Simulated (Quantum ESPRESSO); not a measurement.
# Grüneisen parameters and expansion of ZrO2 (Fm-3m), part 2 of 9

Wanted: mode Grüneisen parameters of ZrO2 and a free-energy fit over volumes.

Quantum ESPRESSO 7.5; DFT PBE+D3(BJ), scalar-relativistic, plane waves, GBRV ultrasoft pseudopotentials.

So far. Step 2 (Probe on a coarse mesh): The start is under 2.6 GPa at this level and looks like an insulator or semiconductor on this mesh.

The database entry behind the starting cell differs from later determinations by our own check (about 0.5 % short), so it need not match the best structure at ambient conditions.

### Step 3. Relaxation

The vibrations must be taken about the equilibrium of this functional, not about the starting cell, so the structure is relaxed.

The input, relax.in:

```
&CONTROL
  calculation   = 'vc-relax'
  prefix        = 'x'
  outdir        = './tmp'
  pseudo_dir    = './pseudo'
  tprnfor       = .true.
  tstress       = .true.
  forc_conv_thr = 2.0d-05
  etot_conv_thr = 1.0d-07
  nstep         = 40
/
&SYSTEM
  ibrav           = 0
  nat             = 3
  ntyp            = 2
  ecutwfc         = 45.0
  ecutrho         = 270.0
  occupations     = 'fixed'
  nbnd            = 14
  vdw_corr        = 'grimme-d3'
  dftd3_version   = 4
  dftd3_threebody = .false.
/
&ELECTRONS
  conv_thr         = 1.0d-11
  mixing_beta      = 0.7
  electron_maxstep = 100
/
&IONS
/
&CELL
  press_conv_thr = 0.1
/
ATOMIC_SPECIES
 Zr     91.2240  Zr.upf
 O      15.9990  O.upf
CELL_PARAMETERS angstrom
     0.000000000    2.535000000    2.535000000
     2.535000000    0.000000000    2.535000000
     2.535000000    2.535000000    0.000000000
ATOMIC_POSITIONS crystal
 Zr     0.000000000   0.000000000   0.000000000
 O      0.250000000   0.250000000   0.250000000
 O      0.750000000   0.750000000   0.750000000
K_POINTS automatic
 8 8 8 0 0 0
```

The run is started by

```console
> OMP_NUM_THREADS=1 mpirun -n 8 pw.x -nk 8 -in relax.in > relax.out
```

Log:

```text
[banner, memory and clock lines left out]
Program PWSCF v.7.5

     Message from routine setup:
     using ibrav=0 with symmetry is DISCOURAGED, use correct ibrav instead

     G-vector sticks info

     bravais-lattice index     =            0
     lattice parameter (alat)  =       6.7747  a.u.
     unit-cell volume          =     219.8672 (a.u.)^3
     number of atoms/cell      =            3
     number of atomic types    =            2
     number of electrons       =        24.00
     number of Kohn-Sham states=           14
     kinetic-energy cutoff     =      45.0000  Ry
     charge density cutoff     =     270.0000  Ry
     scf convergence threshold =      1.0E-11
     mixing beta               =       0.7000
     number of iterations used =            8  plain     mixing
     energy convergence thresh.=      1.0E-07
     force convergence thresh. =      2.0E-05
     press convergence thresh. =      1.0E-01
     Exchange-correlation= SLA  PW   PBE  PBE
                           (   1   4   3   4   0   0   0)
     nstep                     =           40

     celldm(1)=   6.774727  celldm(2)=   0.000000  celldm(3)=   0.000000
     celldm(4)=   0.000000  celldm(5)=   0.000000  celldm(6)=   0.000000

     crystal axes: (cart. coord. in units of alat)
               a(1) = (   0.000000   0.707107   0.707107 )
               a(2) = (   0.707107   0.000000   0.707107 )
               a(3) = (   0.707107   0.707107   0.000000 )

     reciprocal axes: (cart. coord. in units 2 pi/alat)
               b(1) = ( -0.707107  0.707107  0.707107 )
               b(2) = (  0.707107 -0.707107  0.707107 )
               b(3) = (  0.707107  0.707107 -0.707107 )

     PseudoPot. # 1 for Zr read from file:
     ./pseudo/Zr.upf
     Pseudo is Ultrasoft + core correction, Zval = 12.0
     Using radial grid of  887 points,  6 beta functions with:
                l(1) =   0
                l(2) =   0
                l(3) =   1
                l(4) =   1
                l(5) =   2
                l(6) =   2
     Q(r) pseudized with  6 coefficients,  rinner =    1.200   1.200   1.200
                                                       1.200   1.200

     PseudoPot. # 2 for O  read from file:
     ./pseudo/O.upf
     Pseudo is Ultrasoft + core correction, Zval =  6.0
     Using radial grid of  737 points,  5 beta functions with:
                l(1) =   0
                l(2) =   0
                l(3) =   1
                l(4) =   1
                l(5) =   2
     Q(r) pseudized with  8 coefficients,  rinner =    0.900   0.900   0.900
                                                       0.900   0.900

     atomic species   valence    mass     pseudopotential
     Zr               12.00    91.22400     Zr( 1.00)
     O                 6.00    15.99900     O ( 1.00)

     48 Sym. Ops., with inversion, found

   Cartesian axes

     site n.     atom                  positions (alat units)
         1        Zr     tau(   1) = (   0.0000000   0.0000000   0.0000000  )
         2        O      tau(   2) = (   0.3535534   0.3535534   0.3535534  )
         3        O      tau(   3) = (   1.0606602   1.0606602   1.0606602  )

     DFT-D3 Dispersion Correction (no 3-body):
       Reference C6 values for interpolation:

         atom   Coordination number   C6
         O          0.000            31.01
         O          0.993            25.63
         O          1.989            20.74
         Zr         0.000          3645.44
         Zr         1.935          1137.36
         Zr         3.911           917.38

       Values used:

         atom   Coordination number  R0_AB[au]  C6      C8
         Zr        15.613            3.836    917.38 152111.45
         O          3.975            2.345     20.74    418.58
         O          3.975            2.345     20.74    418.58

         Molecular C6 ( Ry / a.u.^6 ) =      1499.46

     number of k points=    29
                       cart. coord. in units 2pi/alat
        k(    1) = (   0.0000000   0.0000000   0.0000000), wk =   0.0039062
        k(    2) = (   0.0883883   0.0883883  -0.0883883), wk =   0.0312500
        k(    3) = (   0.1767767   0.1767767  -0.1767767), wk =   0.0312500
        k(    4) = (   0.2651650   0.2651650  -0.2651650), wk =   0.0312500
        k(    5) = (  -0.3535534  -0.3535534   0.3535534), wk =   0.0156250
        k(    6) = (   0.1767767   0.0000000   0.0000000), wk =   0.0234375
        k(    7) = (   0.2651650   0.0883883  -0.0883883), wk =   0.0937500
        k(    8) = (   0.3535534   0.1767767  -0.1767767), wk =   0.0937500
        k(    9) = (  -0.2651650  -0.4419417   0.4419417), wk =   0.0937500
        k(   10) = (  -0.1767767  -0.3535534   0.3535534), wk =   0.0937500
        k(   11) = (  -0.0883883  -0.2651650   0.2651650), wk =   0.0937500
        k(   12) = (   0.0000000  -0.1767767   0.1767767), wk =   0.0468750
        k(   13) = (   0.3535534   0.0000000   0.0000000), wk =   0.0234375
        k(   14) = (   0.4419417   0.0883883  -0.0883883), wk =   0.0937500
        k(   15) = (  -0.1767767  -0.5303301   0.5303301), wk =   0.0937500
        k(   16) = (  -0.0883883  -0.4419417   0.4419417), wk =   0.0937500
[...]
Dense  grid:    16457 G-vectors     FFT dimensions: (  36,  36,  36)

     Smooth grid:     8873 G-vectors     FFT dimensions: (  30,  30,  30)

     Check: negative core charge=   -0.000003

     Initial potential from superposition of free atoms

     starting charge      23.9978, renormalised to      24.0000

     negative rho (up, down):  6.137E-02 0.000E+00
     Starting wfcs are   21 randomized atomic wfcs

     per-process dynamical memory:    28.3 Mb

     Self-consistent Calculation

     iteration #  1     ecut=    45.00 Ry     beta= 0.70
     Davidson diagonalization with overlap
     ethr =  1.00E-02,  avg # of iterations =  2.0

     negative rho (up, down):  6.382E-02 0.000E+00

     total energy              =    -163.69239769 Ry
     estimated scf accuracy    <       1.14738057 Ry

     iteration #  2     ecut=    45.00 Ry     beta= 0.70
     Davidson diagonalization with overlap
     ethr =  4.78E-03,  avg # of iterations =  4.2

     negative rho (up, down):  6.399E-02 0.000E+00

     total energy              =    -163.67044041 Ry
     estimated scf accuracy    <       2.76285737 Ry

     iteration #  3     ecut=    45.00 Ry     beta= 0.70
     Davidson diagonalization with overlap
     ethr =  4.78E-03,  avg # of iterations =  2.8

     negative rho (up, down):  6.444E-02 0.000E+00

     total energy              =    -164.25893397 Ry
     estimated scf accuracy    <       0.01975224 Ry

[...]
Zr        15.426            3.836    917.38 152111.45
         O          3.966            2.345     20.74    418.58
         O          3.966            2.345     20.74    418.58

         Molecular C6 ( Ry / a.u.^6 ) =      1499.46

     number of k points=    29
                       cart. coord. in units 2pi/alat
[...]
k(   22) = (   0.3522966   0.1761483   0.0000000), wk =   0.0937500
        k(   23) = (  -0.2642225  -0.4403708   0.6165191), wk =   0.1875000
        k(   24) = (  -0.1761483  -0.3522966   0.5284449), wk =   0.0937500
        k(   25) = (  -0.1761483  -0.5284449   0.7045932), wk =   0.0937500
        k(   26) = (  -0.0880742  -0.4403708   0.6165191), wk =   0.1875000
        k(   27) = (   0.0000000  -0.3522966   0.5284449), wk =   0.0937500
        k(   28) = (  -0.7045932   0.1761483   0.0000000), wk =   0.0468750
        k(   29) = (  -0.7045932   0.3522966   0.0000000), wk =   0.0234375

     Dense  grid:    16625 G-vectors     FFT dimensions: (  36,  36,  36)

     Smooth grid:     9185 G-vectors     FFT dimensions: (  30,  30,  30)

     Check: negative core charge=   -0.000003

     Initial potential from superposition of free atoms

     starting charge      23.9978, renormalised to      24.0000

[...]
Starting wfcs are   21 randomized atomic wfcs

     per-process dynamical memory:    34.5 Mb

     Self-consistent Calculation

[...]
total energy              =    -164.26074447 Ry
[...]
iteration # 10     ecut=    45.00 Ry     beta= 0.70
     Davidson diagonalization with overlap
     ethr =  1.88E-09,  avg # of iterations =  2.7

[...]
total energy              =    -164.26074463 Ry
     estimated scf accuracy    <       0.00000008 Ry

     iteration # 11     ecut=    45.00 Ry     beta= 0.70
     Davidson diagonalization with overlap
     ethr =  3.45E-10,  avg # of iterations =  2.5

[...]
total energy              =    -164.26074464 Ry
     estimated scf accuracy    <          2.5E-09 Ry

     iteration # 12     ecut=    45.00 Ry     beta= 0.70
     Davidson diagonalization with overlap
     ethr =  1.03E-11,  avg # of iterations =  3.9

     negative rho (up, down):  6.579E-02 0.000E+00

     total energy              =    -164.26074465 Ry
     estimated scf accuracy    <          1.2E-09 Ry

     iteration # 13     ecut=    45.00 Ry     beta= 0.70
     Davidson diagonalization with overlap
     ethr =  5.09E-12,  avg # of iterations =  2.0

     negative rho (up, down):  6.579E-02 0.000E+00

     total energy              =    -164.26074465 Ry
     estimated scf accuracy    <          1.7E-10 Ry

     iteration # 14     ecut=    45.00 Ry     beta= 0.70
     Davidson diagonalization with overlap
     ethr =  7.00E-13,  avg # of iterations =  2.7

     negative rho (up, down):  6.579E-02 0.000E+00

     total energy              =    -164.26074465 Ry
     estimated scf accuracy    <          8.8E-12 Ry

     iteration # 15     ecut=    45.00 Ry     beta= 0.70
     Davidson diagonalization with overlap
     ethr =  1.00E-13,  avg # of iterations =  2.5

     negative rho (up, down):  6.579E-02 0.000E+00

     total energy              =    -164.26074465 Ry
     estimated scf accuracy    <          1.1E-13 Ry

     iteration # 16     ecut=    45.00 Ry     beta= 0.70
     Davidson diagonalization with overlap
     ethr =  1.00E-13,  avg # of iterations =  1.0

     negative rho (up, down):  6.579E-02 0.000E+00

     total energy              =    -164.26074465 Ry
     estimated scf accuracy    <          2.6E-13 Ry

     iteration # 17     ecut=    45.00 Ry     beta= 0.70
     Davidson diagonalization with overlap
     ethr =  1.00E-13,  avg # of iterations =  1.0

     negative rho (up, down):  6.579E-02 0.000E+00

     End of self-consistent calculation

          k = 0.0000 0.0000 0.0000 (  1139 PWs)   bands (ev):

[...]
k = 0.1761 0.1761-0.1761 (  1131 PWs)   bands (ev):

[...]
k = 0.2642 0.2642-0.2642 (  1143 PWs)   bands (ev):

[...]
k = 0.1761 0.0000-0.0000 (  1151 PWs)   bands (ev):

[...]
k = 0.2642 0.0881-0.0881 (  1130 PWs)   bands (ev):

[...]
k = 0.3523 0.1761-0.1761 (  1141 PWs)   bands (ev):

[...]
k = 0.3523 0.0000-0.0000 (  1118 PWs)   bands (ev):

[...]
k = 0.4404 0.0881-0.0881 (  1128 PWs)   bands (ev):

[...]
k =-0.0881-0.4404 0.4404 (  1137 PWs)   bands (ev):

[...]
k =-0.0000-0.3523 0.3523 (  1125 PWs)   bands (ev):

[...]
k = 0.5284 0.0000-0.0000 (  1126 PWs)   bands (ev):

[...]
k =-0.0881-0.6165 0.6165 (  1135 PWs)   bands (ev):

[...]
k = 0.0000-0.5284 0.5284 (  1136 PWs)   bands (ev):

[...]
k =-0.7046-0.0000 0.0000 (  1138 PWs)   bands (ev):

[...]
k = 0.3523 0.1761 0.0000 (  1131 PWs)   bands (ev):

   -35.7855 -14.0828 -13.7871 -13.7088  -4.7844  -4.0190   7.6293   8.0161
[...]
k =-0.2642-0.4404 0.6165 (  1136 PWs)   bands (ev):

   -35.7720 -14.1921 -13.8788 -13.7372  -4.5268  -4.0422   7.6722   8.3495
[...]
k =-0.1761-0.3523 0.5284 (  1128 PWs)   bands (ev):

   -35.7664 -14.2331 -13.9171 -13.7512  -4.5392  -3.9197   7.6815   8.2691
[...]
k =-0.1761-0.5284 0.7046 (  1129 PWs)   bands (ev):

   -35.7665 -14.2439 -13.8708 -13.7839  -4.3120  -4.1568   7.2060   8.3196
     8.7880  10.7391  11.2112  11.2862  16.4398  16.7358

          k =-0.0881-0.4404 0.6165 (  1133 PWs)   bands (ev):

   -35.7609 -14.2056 -13.9981 -13.7946  -4.3120  -4.0305   7.2283   8.1639
     9.3179  10.1901  11.0529  11.7726  16.5082  16.8676

          k = 0.0000-0.3523 0.5284 (  1138 PWs)   bands (ev):

   -35.7632 -14.1340 -14.0566 -13.7720  -4.2660  -4.1217   7.5360   8.0624
     9.3793   9.7969  11.2065  11.5235  16.3741  16.9233

          k =-0.7046 0.1761 0.0000 (  1134 PWs)   bands (ev):

   -35.7586 -14.3035 -13.9052 -13.8182  -4.4250  -3.8788   6.6750   8.6104
     9.3338  10.4909  10.8186  12.1706  16.3455  16.9995

          k =-0.7046 0.3523 0.0000 (  1144 PWs)   bands (ev):

   -35.7586 -14.1103 -14.1103 -13.8202  -4.1439  -4.1439   7.5222   7.6046
     9.8877   9.8877  10.8898  12.0654  16.7221  16.8612

     highest occupied, lowest unoccupied level (ev):    12.2673   15.6360

!    total energy              =    -164.26074465 Ry
     estimated scf accuracy    <          6.7E-14 Ry

     The total energy is the sum of the following terms:
     one-electron contribution =     -23.58873369 Ry
     hartree contribution      =      27.16921354 Ry
     xc contribution           =     -32.60430046 Ry
     ewald contribution        =    -135.17798120 Ry
     DFT-D3 Dispersion         =      -0.05894283 Ry

     convergence has been achieved in  17 iterations

     negative rho (up, down):  6.579E-02 0.000E+00

     Forces acting on atoms (cartesian axes, Ry/au):

     atom    1 type  1   force =     0.00000000   -0.00000000   -0.00000000
     atom    2 type  2   force =     0.00000000    0.00000000    0.00000000
     atom    3 type  2   force =     0.00000000    0.00000000    0.00000000

     Total force =     0.000000     Total SCF correction =     0.000000

     Computing stress (Cartesian axis) and pressure

     negative rho (up, down):  6.579E-02 0.000E+00
          total   stress  (Ry/bohr**3)                   (kbar)     P=       -0.11
  -0.00000074   0.00000000   0.00000000           -0.11        0.00        0.00
   0.00000000  -0.00000074   0.00000000            0.00       -0.11        0.00
   0.00000000   0.00000000  -0.00000074            0.00        0.00       -0.11

     XML data file, charge density, pseudopotentials, collected wavefunctions
```

Elapsed: 8.5 s, on 8 MPI ranks of Arm Neoverse V2, shared host.

Relaxation path:

| step | energy less that of the first step (eV) | largest force (eV/Å) | volume (Å³) |
| --- | --- | --- | --- |
| 1 | 0.0000 | 0.0000 | 32.58 |
| 2 | -0.0027 | 0.0000 | 33.03 |
| 3 | -0.0029 | 0.0000 | 32.93 |
| 4 | -0.0029 | 0.0000 | 32.93 |
| 5 | -0.0032 | 0.0000 | 32.93 |

| conventional cell, symmetrised | before | after | change |
| --- | --- | --- | --- |
| a (Å) | 5.070 | 5.088 | +0.4 % |
| b (Å) | 5.070 | 5.088 | +0.4 % |
| c (Å) | 5.070 | 5.088 | +0.4 % |
| volume (Å³/atom) | 10.86 | 10.98 | +1.1 % |

The relaxed structure:

```
Zr O
1.0
     0.00000    2.54404    2.54404
     2.54404    0.00000    2.54404
     2.54404    2.54404    0.00000
Zr O
1 2
Direct
  0.00000 0.00000 0.00000
  0.25000 0.25000 0.25000
  0.75000 0.75000 0.75000
```

Numbers from this step:

```
volume per atom   : 10.98 Å³
pressure          : -0.01100 GPa
gap on the k-mesh : 3.369 eV
```

After the last step pw.x solved the final cell once more on a basis chosen for it, which moves the energy without moving the atoms.

(Part 2 of 9 ends here.)

[Logs are printed without paths, hosts, clocks, repeated set-up lines and the standing remarks that a program may print on its own settings, such as how far it seeks lower states.]

[Hosts, paths, dates, database ids (printed as entryN), source tags and the programs' standing remarks are cut or masked in the printed files.]

[A step with changed settings may run another functional than the one named; its input shows which.]

[Of the runs on displaced cells, only some may be shown.]
